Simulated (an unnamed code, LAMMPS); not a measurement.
# Amorphous Si0.6Ge0.4 (161 atoms): cheaper and dearer calculations compared

One fixed geometry of amorphous Si0.6Ge0.4 (161 atoms) is solved on a ladder of settings. A setting counts as converged where the r.m.s. difference of forces stays under 1 % of the r.m.s. force.

Calculated with the unnamed code; Kohn-Sham DFT, PBE, PAW (set soft_2), plane waves.

Most raw output is cut from this account.

## 1. Starting point

The cell holds 161 atoms: 97 Si and 64 Ge. Cell: a = 15.017 Å, b = 15.017 Å, c = 15.017 Å, α = 90.0°, β = 90.0°, γ = 90.0°. 161 atoms (97 Si, 64 Ge) placed at random at 3.62 g/cm³, melted at 3500 K for 10 ps at fixed volume with the Tersoff potential (Tersoff, Phys. Rev. B 39, 5566 (1989)). Quenched from 3500 K to 700 K at 10 K/ps and fixed volume, held 5 ps.

Before any run, some limits are plain. The quench rate of 10 K/ps is orders of magnitude faster than experiment, which tends to freeze in extra defects. The starting topology of bonds comes from the classical model, and needn't be the one that DFT or experiment would give. Sampling is at Γ alone, for a cell whose shortest periodic width is 15 Å.

## 2. Making the structure

A classical potential makes the cell, at a small fraction of what the same run would cost in DFT.

This step: classical MD, Tersoff potential (Tersoff, Phys. Rev. B 39, 5566 (1989)) (LAMMPS 22 Jul 2025 - Update 4).

Contents of in.lmp:

```
# melt-quench of Si97Ge64
units metal
atom_style atomic
boundary p p p
region box block 0 15.0171 0 15.0171 0 15.0171
create_box 2 box
mass 1 28.0850   # Si
mass 2 72.6300   # Ge
create_atoms 1 random 97 208157 NULL overlap 1.99 maxtry 2000
create_atoms 2 random 64 208164 NULL overlap 1.99 maxtry 2000
pair_style tersoff
pair_coeff * * SiCGe.tersoff Si(D) Ge
neigh_modify delay 0 every 1 check yes
thermo_style custom step time temp pe press density
thermo_modify norm yes
timestep 0.001
thermo 100
min_style cg
minimize 1e-4 1e-4 200 2000
reset_timestep 0
velocity all create 3500 208158 mom yes dist gaussian
fix lim all nve/limit 0.05
fix lan all langevin 3500 3500 0.1 208159 zero yes
thermo 500
run 1000 post no
unfix lim
unfix lan
thermo 1666
fix md all nvt temp 3500 3500 0.1
run 10000 post no
unfix md
thermo 28000
fix md all nvt temp 3500 700 0.1
run 280000 post no
unfix md
thermo 2500
fix md all nvt temp 700 700 0.1
run 5000 post no
unfix md
write_dump all custom glass.dump id type xs ys zs modify sort id
```

Launch:

```sh
lmp -in in.lmp -log none -nocite
```

## 3. Plane-wave single point

The first run fixes the reference, at a cutoff of 420 eV.

Contents of input.yaml:

```yaml
crystal:
  lattice:
    - [15.0171, 0.0, 0.0]
    - [0.0, 15.0171, 0.0]
    - [0.0, 0.0, 15.0171]
  atoms:
    - { symbol: Si, position: [0.37438, 0.05735, 0.35571] }
    - { symbol: Si, position: [0.16127, 0.55001, 0.1467] }
    - { symbol: Si, position: [0.64099, 0.96826, 0.91116] }
    - { symbol: Si, position: [0.70558, 0.42446, 0.71444] }
    - { symbol: Si, position: [0.75648, 0.86898, 0.26622] }
    - { symbol: Si, position: [0.12571, 0.99806, 0.459] }
    - { symbol: Si, position: [0.32316, 0.23771, 0.08881] }
    - { symbol: Si, position: [0.15108, 0.19579, 0.30325] }
    - { symbol: Si, position: [0.47975, 0.66891, 0.31455] }
    - { symbol: Si, position: [0.40725, 0.15432, 0.9923] }
    - { symbol: Si, position: [0.15232, 0.05332, 0.01801] }
    - { symbol: Si, position: [0.58118, 0.73606, 0.43202] }
    - { symbol: Si, position: [0.39556, 0.39366, 0.58832] }
    - { symbol: Si, position: [0.70251, 0.9611, 0.398] }
    - { symbol: Si, position: [0.12344, 0.83176, 0.16296] }
    - { symbol: Si, position: [0.72862, 0.88991, 0.80129] }
    - { symbol: Si, position: [0.38678, 0.48445, 0.7133] }
    - { symbol: Si, position: [0.73606, 0.9579, 0.03029] }
    - { symbol: Si, position: [0.46503, 0.94993, 0.30973] }
    - { symbol: Si, position: [0.15599, 0.21468, 0.65395] }
    - { symbol: Si, position: [0.90697, 0.3655, 0.36793] }
    - { symbol: Si, position: [0.7555, 0.58389, 0.32721] }
    - { symbol: Si, position: [0.29771, 0.63315, 0.52277] }
    - { symbol: Si, position: [0.44731, 0.21378, 0.3947] }
    - { symbol: Si, position: [0.28027, 0.01743, 0.10376] }
    - { symbol: Si, position: [0.33078, 0.9137, 0.85559] }
    - { symbol: Si, position: [0.18064, 0.30287, 0.03237] }
    - { symbol: Si, position: [0.12503, 0.30201, 0.18357] }
    - { symbol: Si, position: [0.88564, 0.92026, 0.98762] }
    - { symbol: Si, position: [0.8624, 0.52277, 0.56471] }
    - { symbol: Si, position: [0.66259, 0.88748, 0.14471] }
    - { symbol: Si, position: [0.33902, 0.29715, 0.7922] }
    [... 123 atom lines left out ...]
    - { symbol: Ge, position: [0.85976, 0.7025, 0.75936] }
    - { symbol: Ge, position: [0.48381, 0.92326, 0.91803] }
    - { symbol: Ge, position: [0.50301, 0.68149, 0.84712] }
    - { symbol: Ge, position: [0.59662, 0.12137, 0.87396] }
    - { symbol: Ge, position: [0.14534, 0.84826, 0.41042] }
    - { symbol: Ge, position: [0.85906, 0.28113, 0.24174] }
kpoints:
  mp_grid: { grid: [1, 1, 1] }
hamiltonian:
  xc: pbe
scf:
  occupations: { method: fermi_dirac, width: 0.05 }
output:
  forces: true
  stress: true
  populations: true
  dos:
    method: { smearing: { sigma: 0.1 } }
    de: 0.1
    projected: { site_lists: { Ge: [Ge], Si: [Si] } }
  eigenvalues: true
  write_density: true
  write_potential: true
  volumetric_format: npy
  elf: true
```

Launch:

```sh
dft run input.yaml --threads 8 --pin off --max-ram 15872MiB --backend cpu --events-out ev --progress --plain --runs-dir out
```

Wall time 52 s (8 threads of Intel Xeon at 2.60GHz (Ice Lake), shared host); peak memory 6.1 GiB; 6.4 min of CPU time.

Read from the output:

| Property | Result |
| --- | --- |
| free energy | -336497.6384 eV |
| free energy per atom | -2090.0474 eV/atom |
| SCF cycles | 11 |
| pressure | 2.066 GPa |
| r.m.s. force component | 0.769 eV/Å |
| longest force | 3.258 eV/Å |
| Fermi energy | 7.32 eV |
| levels partly filled by over 2 per cent | 8 |
| spilling of the projection | 0.004915 |

The r.m.s. force component of 0.77 eV/Å and the pressure of 2.1 GPa set the scale for the differences below.

## 4. Functional r2SCAN (500 eV)

The meta-GGA r2SCAN uses the kinetic energy density as well as the density and its gradient. Besides, the cutoff goes from 420 to 500 eV.

This step: Kohn-Sham DFT, r2SCAN, PAW (set soft_2), plane waves (unnamed code).

input.yaml: that of step 3 with these lines changed.

```diff
@@ -10,3 +10,3 @@
 hamiltonian:
-  xc: pbe
+  xc: r2scan
 scf:
@@ -22,5 +22 @@
   eigenvalues: true
-  write_density: true
-  write_potential: true
-  volumetric_format: npy
-  elf: true
```

The job ended after 2.1 min (8 threads; peak memory 12 GiB; 16 min of CPU time).

Forces differ from the reference by 93 meV/Å r.m.s., 12 % of their size; the pressure by -1.8 GPa. It took 2.1 min and 12 cycles; the reference's time can't be set against it, since the two runs asked for unlike analyses.

## 5. Dispersion D4

Semilocal functionals miss long-range dispersion, so a term for it is added. Such a term doesn't depend on the density, so the levels stay.

This step: Kohn-Sham DFT, PBE+D4, PAW (set soft_2), plane waves (unnamed code).

input.yaml: that of step 4 with these lines changed.

```diff
@@ -10,3 +10,4 @@
 hamiltonian:
-  xc: r2scan
+  xc: pbe
+  dispersion: d4
 scf:
@@ -18,3 +19,3 @@
   dos:
-    method: { smearing: { sigma: 0.1 } }
+    method: { smearing: { sigma: 0.08 } }
     de: 0.1
```

Wall time 46 s (8 threads); peak memory 6.1 GiB; 5.7 min of CPU time.

The program notes that the dispersion model switches parameters near this geometry.

Forces differ from the reference by 64 meV/Å r.m.s., 8.3 % of their size; the pressure by -1.9 GPa. The program warns that the dispersion model switches parameters near this geometry, so part of the change in forces and pressure may be an artefact.

## 6. Cutoff 600 eV

The basis is enlarged, to see how much basis error the reference still holds. It goes from 420 to 600 eV.

This step: Kohn-Sham DFT, PBE, PAW (set soft_2), plane waves (unnamed code).

input.yaml: that of step 5 with these lines changed.

```diff
@@ -11,3 +11,2 @@
   xc: pbe
-  dispersion: d4
 scf:
@@ -23 +22,3 @@
   eigenvalues: true
+basis:
+  ecutwfc: "600 eV"
```

Elapsed: 72 s, on 8 threads; peak memory 9.3 GiB.

Forces differ from the reference by 0.075 meV/Å r.m.s., 0.0098 % of their size, well within a tolerance of 1 %; the energy by -0.60 meV/atom.

## 7. Functional BLYP

BLYP pairs Becke exchange with LYP correlation, a common choice for molecules and liquids; it tends to underbind solids.

This step: Kohn-Sham DFT, BLYP, PAW (set soft_2), plane waves (unnamed code).

input.yaml, the sections that differ from step 6:

```yaml
hamiltonian:
  xc: blyp
output:
  forces: true
  stress: true
  populations: true
  dos:
    method: { smearing: { sigma: 0.15 } }
    de: 0.1
    projected: { site_lists: { Ge: [Ge], Si: [Si] } }
  eigenvalues: true
# crystal, kpoints, scf: as in step 6
# basis: removed
```

Wall time 46 s (8 threads); peak memory 6.1 GiB; 5.7 min of CPU time.

Forces differ from the reference by 63 meV/Å r.m.s., 8.2 % of their size; the pressure by +3.9 GPa.

## 8. What each setting buys

Differences are against the plane-wave reference (Kohn-Sham DFT, PBE, PAW (set soft_2), plane waves), whose r.m.s. force component is 0.769 eV/Å. Energies are set beside the reference only for runs with its functional, potentials and electron count. The program adds a Pulay correction for the finite basis to its stress, so pressure follows the cutoff otherwise than in a code without one. Times are for 8 threads of Intel Xeon at 2.60GHz (Ice Lake), shared host. The reference's time includes ELF and grids, which some other runs skip.

| run | Δ force, r.m.s. (meV/Å) | share of r.m.s. force (%) | Δ energy (meV/atom) | Δ pressure (GPa) | cycles | time | host memory (GiB) |
| --- | --- | --- | --- | --- | --- | --- | --- |
| reference | - | - | - | - | 11 | 52 s | 6.1 |
| functional r2SCAN (500 eV) | 93.3 | 12.1 | - | -1.81 | 12 | 2.1 min | 12 |
| dispersion D4 ‡ | 63.6 | 8.27 | - | -1.90 | 11 | 46 s | 6.1 |
| cutoff 600 eV | 0.075 | 0.0098 | -0.595 | -3.0e-4 | 11 | 72 s | 9.3 |
| functional BLYP | 63.2 | 8.21 | - | 3.90 | 11 | 46 s | 6.1 |

‡ The program warns that the dispersion model switches parameters near this geometry, so part of these differences may be an artefact.

## 9. What the reference run shows

With the settings judged, the reference run is read for its physics.

Neighbours are counted within 2.88 Å (Si-Si), 2.93 Å (Si-Ge), 2.93 Å (Ge-Ge).

Length of the force by element and coordination:

```csv
element,coordination,atoms,mean length of the force (eV/Å),spread,least,most
Ge,all,64,1.18,0.551,0.089,2.58
Ge,4,48,1.30,0.540,0.466,2.58
Ge,5,15,0.863,0.371,0.392,1.75
Ge,6,1,0.089,0,0.089,0.089
Si,all,97,1.20,0.622,0.192,3.26
Si,4,70,1.25,0.661,0.258,3.26
Si,5,25,1.09,0.496,0.192,2.55
Si,6,2,0.946,0.312,0.634,1.26
```

Löwdin charges by element and coordination (they lack the spilled electrons, 0.039 e an atom on average):

| element | coordination | atoms | mean charge (e) | spread | least | most |
| --- | --- | --- | --- | --- | --- | --- |
| Ge | all | 64 | -2.0e-4 | 0.0313 | -0.074 | 0.0811 |
| Ge | 4 | 48 | 0.0015 | 0.0272 | -0.074 | 0.0491 |
| Ge | 5 | 15 | -0.0081 | 0.0401 | -0.0579 | 0.0811 |
| Ge | 6 | 1 | 0.041 | 0 | 0.041 | 0.041 |
| Si | all | 97 | 0.0652 | 0.0315 | -0.005 | 0.174 |
| Si | 4 | 70 | 0.0655 | 0.0293 | -0.005 | 0.174 |
| Si | 5 | 25 | 0.0661 | 0.0373 | 0.003 | 0.133 |
| Si | 6 | 2 | 0.0403 | 0.0084 | 0.032 | 0.0487 |

States in the cell by windows of 0.5 eV, zero at the Fermi level; the larger projections on atomic orbitals stand beside the total:

```csv
from (eV),to (eV),total,Si p,Ge p,Si s,Ge s
-10,-9.5,31.5,6.3,4.1,11.9,9.0
-9.5,-9,23.8,5.0,3.4,9.3,6.0
-9,-8.5,18.1,4.2,2.4,6.7,4.7
-8.5,-8,18.2,4.4,2.6,6.6,4.6
-8,-7.5,23.9,6.0,3.6,8.4,5.7
-7.5,-7,18.9,5.1,3.2,6.4,4.1
-7,-6.5,22.5,6.9,4.0,7.0,4.3
-6.5,-6,21.1,6.7,4.3,6.3,3.5
-6,-5.5,20.7,7.4,4.4,5.8,2.8
-5.5,-5,20.1,7.9,4.9,4.8,2.4
-5,-4.5,22.3,10.5,6.6,3.4,1.8
-4.5,-4,32.1,17.0,10.5,2.8,1.5
-4,-3.5,35.0,19.6,11.5,2.3,1.3
-3.5,-3,41.1,23.1,13.9,2.2,1.5
-3,-2.5,41.9,24.1,14.0,2.0,1.3
-2.5,-2,43.4,24.4,15.3,1.9,1.2
-2,-1.5,42.8,23.9,15.3,1.7,1.2
-1.5,-1,38.5,20.2,14.5,1.8,1.3
-1,-0.5,27.6,13.4,10.5,1.8,1.4
-0.5,0,21.7,9.1,8.2,2.0,1.6
0,0.5,23.9,9.9,7.7,3.0,2.2
0.5,1,29.9,12.6,8.0,4.3,2.9
1,1.5,34.1,14.0,8.7,5.1,3.1
1.5,2,38.6,15.9,10.1,5.2,3.0
2,2.5,44.0,17.9,12.0,5.2,2.8
2.5,3,45.2,19.1,11.9,4.6,2.4
```

Between -25 and -10 eV lie 719 more states.

The levels nearest the highest filled one (over half full), pooled over k-points and spins:

```
level less the highest filled one (eV)  occupation
                                -0.236        1.99
                                -0.196        1.97
                                -0.119        1.89
                               -0.0864        1.79
                               -0.0276        1.46
                                     0        1.21
                                0.0385       0.832
                                0.0909         0.4
                                 0.111       0.287
                                 0.166       0.106
                                 0.235       0.027
                                 0.250       0.021
```

Electrostatic potential energy in the ac plane at fractional y = 0.297, with atoms of Si and Ge within 0.2 Å of it. With pseudopotentials it is smooth inside the atoms' cores, unlike the true potential.

Values in eV, 13 rows by 16 columns, each cell a mean:
```
 10  10   3   4   9   9  10  10   4   5   9   1  -8   6   1   5
 10   9   3   5   8   4   8   9   0   0   8  -7 -29   0  -6   2
 11   6 -25 -18  -5 -35  -6   9   5  -1   7   8   7  10  10  10
 11   9   1   3   7  -4   3   5  -6 -30  -4   9  10  10  10  11
 10   8   6   9  11  10   1  -2   6  -1  -3  -6   6  -9  -3  10
  4 -20  -8   9   8   3   6   9  11   9 -16 -28   4  -9  -4   6
 -2 -12  -7  -3  -1 -30  -1  10  11  10   7   7  10  10  -3 -31
  7   9 -11 -29   0   5   7   8   6 -12  -2  10  11   9   3  -3
 11  10   7   3   9  10   9   9   4 -20  -7  10  10   6   3   8
 10   5   3   9  11   5  -8   5   8   1   4  10   6 -21 -13   9
  0 -21 -29   6  10   6  -1   6   2   0   4  -2  -2  -6  -4 -11
 -8   3  -4   3   5   1   9  10   6   8   9  -2   0   9   3 -27
  9   7 -26 -26   5   4  10  10   7   7   8  -1   6  10   9   8
```
Columns run along a (15.0 Å; values clipped at the 3rd and 97th percentile), rows up along c (15.0 Å). Atoms in or near the plane, at fractional coordinates: Si at (0.18, 0.03), Si at (0.13, 0.18), Si at (0.34, 0.79), Si at (0.97, 0.13), Si at (0.69, 0.59), Ge at (0.10, 0.54), Ge at (0.58, 0.72), Ge at (0.20, 0.42), Ge at (0.17, 0.80), Ge at (0.60, 0.37).

ELF in the ac plane at fractional y = 0.297, with atoms of Si and Ge within 0.2 Å of it. It is the smooth field of the valence electrons, not physical close to the nuclei.

Ten even steps from '0' (0.01) to '9' (0.91), each cell a mean:
```
100147876654333321014789863235788643334443
410123433110001100013688863125776578765787
520023443211123321112455543125643489876898
300145434456555675212344443124787677655775
000343100379844466311356654223566532112221
000244212469865687411344223443222100000000
000135655445678888645641002432100012332100
000135665310123577667764224543211235666410
012456653200001368887554457775676543344420
234445653100123457775211247643589642134431
764101342112467765321000135643477654467866
985212465346655675210000013555432224688757
886456753358964577421011233332100001367544
542245410036875677644444445553100001479987
310024431234422245556653101443100012467886
100013444432100123334443211342000125677643
000123322100013444321134566642001345567531
001356653100135544431125777642113431124431
455545676300134433343468875565567741025775
899734466310134443445689996567568975468976
599866898423467643224678863357767753356533
565468997656678862002566421258998520025665
521247644677789863001455422345666410013676
100257543576567752013577654334445310012222
```
Columns run along a (15.0 Å), rows up along c (15.0 Å). Atoms in or near the plane, at fractional coordinates: Si at (0.18, 0.03), Si at (0.13, 0.18), Si at (0.34, 0.79), Si at (0.97, 0.13), Si at (0.69, 0.59), Ge at (0.10, 0.54), Ge at (0.58, 0.72), Ge at (0.20, 0.42), Ge at (0.17, 0.80), Ge at (0.60, 0.37).

Mean Löwdin charges: Ge -0.00, Si +0.07 e (they miss 0.49 % of the electrons, so they add up to more than the cell's charge). Charges this small depend on the projection, at times even in sign.

(Continued in part 2 of 2.)

[Logs are printed without paths, hosts, clocks, repeated set-up lines and the standing remarks that a program may print on its own settings, such as how far it seeks lower states.]

[Hosts, paths, dates, database ids (printed as entryN), source tags and the programs' standing remarks are cut or masked in the printed files.]
